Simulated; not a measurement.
# Collinear magnetic orders of K2CoF4, part 2 of 2

Aim: find out whether K2CoF4 carries moments, and which collinear order costs least.

Plane-wave spin-polarised DFT; first run at PBEsol with U = 2.8 eV on Co d; each input names its own settings.

So far, largest site moment (μB): step 2 (start 1: ferro +) 2.60; step 3 (run 2 (antiferro q=(0,0,1/2) +−)) 2.57.

## 4. Order 3, typed as antiferro q=(0,1/2,0) +−

Level of this step: PBEsol with U = 2.8 eV on Co d; plane-wave spin-polarised DFT, collinear, default PAW files, self-consistent single point.

The density is converged from the given moments; the state reached depends on that start.

To compare like with like, the orbital state of the lowest run so far is carried over.

The cell is doubled to 14 atoms to hold this order.

This run holds the same structure in another cell (b 7.224 → 14.448 Å, c 14.448 → 7.224 Å).

File input.yaml:

```yaml
crystal:
  lattice:
    - [-2.062613, 2.062613, 6.609029]
    - [4.125226, -4.125226, 13.218058]
    - [2.062613, 2.062613, -6.609029]
  atoms:
    - { symbol: K, position: [0.355244, 0.177622, 0.0] }
    - { symbol: K, position: [0.355244, 0.677622, 0.0] }
    - { symbol: K, position: [0.644756, 0.322378, 0.0] }
    - { symbol: K, position: [0.644756, 0.822378, 0.0] }
    - { symbol: Co, position: [0.0, 0.0, 0.0], spin: 3.0 }
    - { symbol: Co, position: [0.0, 0.5, 0.0], spin: -3.0 }
    - { symbol: F, position: [0.0, 0.25, 0.5] }
    - { symbol: F, position: [0.0, 0.75, 0.5] }
    - { symbol: F, position: [0.5, 0.0, 0.5] }
    - { symbol: F, position: [0.5, 0.5, 0.5] }
    - { symbol: F, position: [0.845836, 0.422918, 0.0] }
    - { symbol: F, position: [0.845836, 0.922918, 0.0] }
    - { symbol: F, position: [0.154164, 0.077082, 0.0] }
    - { symbol: F, position: [0.154164, 0.577082, 0.0] }
magnetization:
  spin_polarized: true
kpoints:
  mp_grid: { grid: [10, 5, 10] }
hamiltonian:
  xc: pbesol
  hubbard:
    occupation_matrices:
      a2_more:
        matrix:
          - [0.9955, 0.0, 0.0, 0.0, 0.0]
          - [0.0, 0.998, 0.0, 0.0, 0.0]
          - [0.0, 0.0, 0.998, 0.0, 0.0]
          - [0.0, 0.0, 0.0, 0.9935, 0.0]
          - [0.0, 0.0, 0.0, 0.0, 0.998]
      a2_less:
        matrix:
          - [0.1723, -0.0526, 0.0526, 0.0, 0.1705]
          - [-0.0526, 0.5851, 0.3909, -0.0942, -0.2377]
          - [0.0526, 0.3909, 0.5851, -0.0942, 0.2377]
          - [0.0, -0.0942, -0.0942, 0.1348, 0.0]
          - [0.1705, -0.2377, 0.2377, 0.0, 0.8059]
    sites:
      - { site: 4, l: d, u_eff: 2.8, starting_ns: [{ spin: up, occupation_matrix: a2_more }, { spin: down, occupation_matrix: a2_less }] }
      - { site: 5, l: d, u_eff: 2.8, starting_ns: [{ spin: up, occupation_matrix: a2_less }, { spin: down, occupation_matrix: a2_more }] }
    projectors: ortho-atomic
scf:
  occupations: { method: fermi_dirac, width: 0.02 }
  lower_state_search: "off"
checkpoint:
  write: ground.run
  compress: false
  write_wavefunctions: false
  write_every: 100000
```

Run with:

```
$ dft run input.yaml --threads 4 --pin off --max-ram 8192MiB --backend cpu --events-out ev --progress --plain --runs-dir out
```

Numbers of over 12 decimals in the logs are rounded to 6 here.

The log of the run:

```text
[...]
Crystal: 14 atoms, lattice volume = 224.938 Å³
Basis set: ecut = 420 eV, 4389 PW (Γ), FFT grids on a1+a3, a2+2a3, a3
Bands: 80, of which v1, the nominal top of the filled ones, is band 63 counted from 1 (62 counted from 0)
Symmetry: 2 space group operations
k-points: 252 of 500
[...]
Starting moments: Σ|m| = 6 μB on 2 of 14 sites
[...]
Free energy (F): -22662.768517 eV
[...]
Internal energy: -22662.768517 eV  (E = F + TS)
E sigma→0 (E₀):  -22662.768517 eV
Fermi energy:    5.620107 eV
[...]
--- Specified on-site occupations, and those of the state reported ---
  electrons in the specified blocks: 14.5324 specified, 14.5237 found
[...]
Occupation matrices written to <dir>
[key lines of the parts left out:]
SCF converged after 21 iterations
Magnetization: 0.0000 μB (63.0000 up, 63.0000 down)
```

It took 4.6 min on 4 threads of Arm Neoverse N1, shared host; peak memory 5.5 GiB; 18 min of CPU time.

Site moment by atom:

```
atom  site moment (μB)
  K1              0.00
  K2              0.00
  K3              0.00
  K4              0.00
 Co5              2.58
 Co6             -2.58
  F7              0.00
  F8              0.00
  F9              0.06
 F10             -0.06
 F11             -0.04
 F12              0.04
 F13              0.04
 F14             -0.04
```

The run ends antiferromagnetic, with moments up to 2.58 μB, 3.65 meV an atom below the first run in free energy.

## 5. Start 4: ferro +

An open shell under U can end in several orbital states, so this order is run again from the occupation matrices of the lowest run so far.

File input.yaml:

```yaml
crystal:
  lattice:
    - [-2.062613, 2.062613, 6.609029]
    - [2.062613, -2.062613, 6.609029]
    - [2.062613, 2.062613, -6.609029]
  atoms:
    - { symbol: K, position: [0.355244, 0.355244, 0.0] }
    - { symbol: K, position: [0.644756, 0.644756, 0.0] }
    - { symbol: Co, position: [0.0, 0.0, 0.0], spin: 3.0 }
    - { symbol: F, position: [0.0, 0.5, 0.5] }
    - { symbol: F, position: [0.5, 0.0, 0.5] }
    - { symbol: F, position: [0.845836, 0.845836, 0.0] }
    - { symbol: F, position: [0.154164, 0.154164, 0.0] }
magnetization:
  spin_polarized: true
kpoints:
  mp_grid: { grid: [10, 10, 10] }
hamiltonian:
  xc: pbesol
  hubbard:
    occupation_matrices:
      a2_more:
        matrix:
          - [0.9955, 0.0, 0.0, 0.0, 0.0]
          - [0.0, 0.998, 0.0, 0.0, 0.0]
          - [0.0, 0.0, 0.998, 0.0, 0.0]
          - [0.0, 0.0, 0.0, 0.9935, 0.0]
          - [0.0, 0.0, 0.0, 0.0, 0.998]
      a2_less:
        matrix:
          - [0.1723, -0.0526, 0.0526, 0.0, 0.1705]
          - [-0.0526, 0.5851, 0.3909, -0.0942, -0.2377]
          - [0.0526, 0.3909, 0.5851, -0.0942, 0.2377]
          - [0.0, -0.0942, -0.0942, 0.1348, 0.0]
          - [0.1705, -0.2377, 0.2377, 0.0, 0.8059]
    sites:
      - { site: 2, l: d, u_eff: 2.8, starting_ns: [{ spin: up, occupation_matrix: a2_more }, { spin: down, occupation_matrix: a2_less }] }
    projectors: ortho-atomic
scf:
  occupations: { method: fermi_dirac, width: 0.02 }
  lower_state_search: "off"
checkpoint:
  write: ground.run
  compress: false
  write_wavefunctions: false
  write_every: 100000
```

The log of the run:

```text
[...]
Crystal: 7 atoms, lattice volume = 112.469 Å³
Basis set: ecut = 420 eV, 2187 PW (Γ), FFT grids on a1+a3, a2+a3, a3
Bands: 40, of which v1, the nominal top of the filled ones, is band 32 counted from 1 (31 counted from 0)
Symmetry: 4 space group operations
k-points: 282 of 1000
[...]
Starting moments: Σ|m| = 3 μB on 1 of 7 sites
[...]
Free energy (F): -11331.358712 eV
[...]
Internal energy: -11331.358712 eV  (E = F + TS)
E sigma→0 (E₀):  -11331.358712 eV
Fermi energy:    5.606171 eV
[...]
--- Specified on-site occupations, and those of the state reported ---
  electrons in the specified blocks: 7.2662 specified, 7.2542 found
[...]
Occupation matrices written to <dir>
[key lines of the parts left out:]
SCF converged after 20 iterations
Magnetization: 3.0000 μB (33.0000 up, 30.0000 down)
```

Wall time 2.3 min (4 threads); peak memory 2 GiB.

The run ends ferromagnetic, with moments up to 2.60 μB.

It ends on the same state as the earlier run of this order.

## 6. The states side by side

Lowest of the starts tried; no proof of the ground state. Ranking, by row:

```
             typed order        final state  order kept  energy over the lowest (meV an atom)  energy (meV a magnetic atom)  largest moment (μB)  net moment (μB a cell)  atoms
antiferro q=(0,0,1/2) +-  antiferromagnetic         yes                                     0                             0                2.568                       0     14
antiferro q=(0,1/2,0) +-  antiferromagnetic         yes                                 3.445                         24.12                2.582                       0     14
                 ferro +      ferromagnetic         yes                                 7.095                         49.66                2.597                       3      7
```

## 7. Results

| Property | Result |
| --- | --- |
| lowest state found | antiferromagnetic (typed antiferro q=(0,0,1/2) +−) |
| largest site moment in that state | 2.57 μB |
| net moment a cell in that state | 0 μB |
| next state | antiferromagnetic, 24.1 meV a magnetic atom higher |

What this shows: Of the runs that finished, the antiferromagnetic state from the start «antiferro q=(0,0,1/2) +−» lies lowest, with moments up to 2.57 μB, 24 meV a magnetic atom below the next, another antiferromagnetic state. The moments on Co change by no more than 2 % between the orders, so they keep their size.

To bear in mind: Only 3 distinct end states were reached, which is no proof of the ground state: further patterns and wavevectors are not in the ranking. The cell is a computed entry of a database, at its computed volume; whether it is the phase that this substance takes at low temperature was not checked, so the results belong to this structure alone. The program's own search for lower states was off in the run that this rests on.

[Logs and program files are shortened in this print: banners, set-up blocks, solver, clock and traceback lines can be left out without a mark of their own.]

[Logs are printed without paths, hosts, clocks, repeated set-up lines and the standing remarks that a program may print on its own settings, such as how far it seeks lower states.]

[Hosts, paths, dates, database ids (printed as entryN), source tags and the programs' standing remarks are cut or masked in the printed files.]

[Where a cell is said to come from a database of computed structures, the database is the Materials Project.]
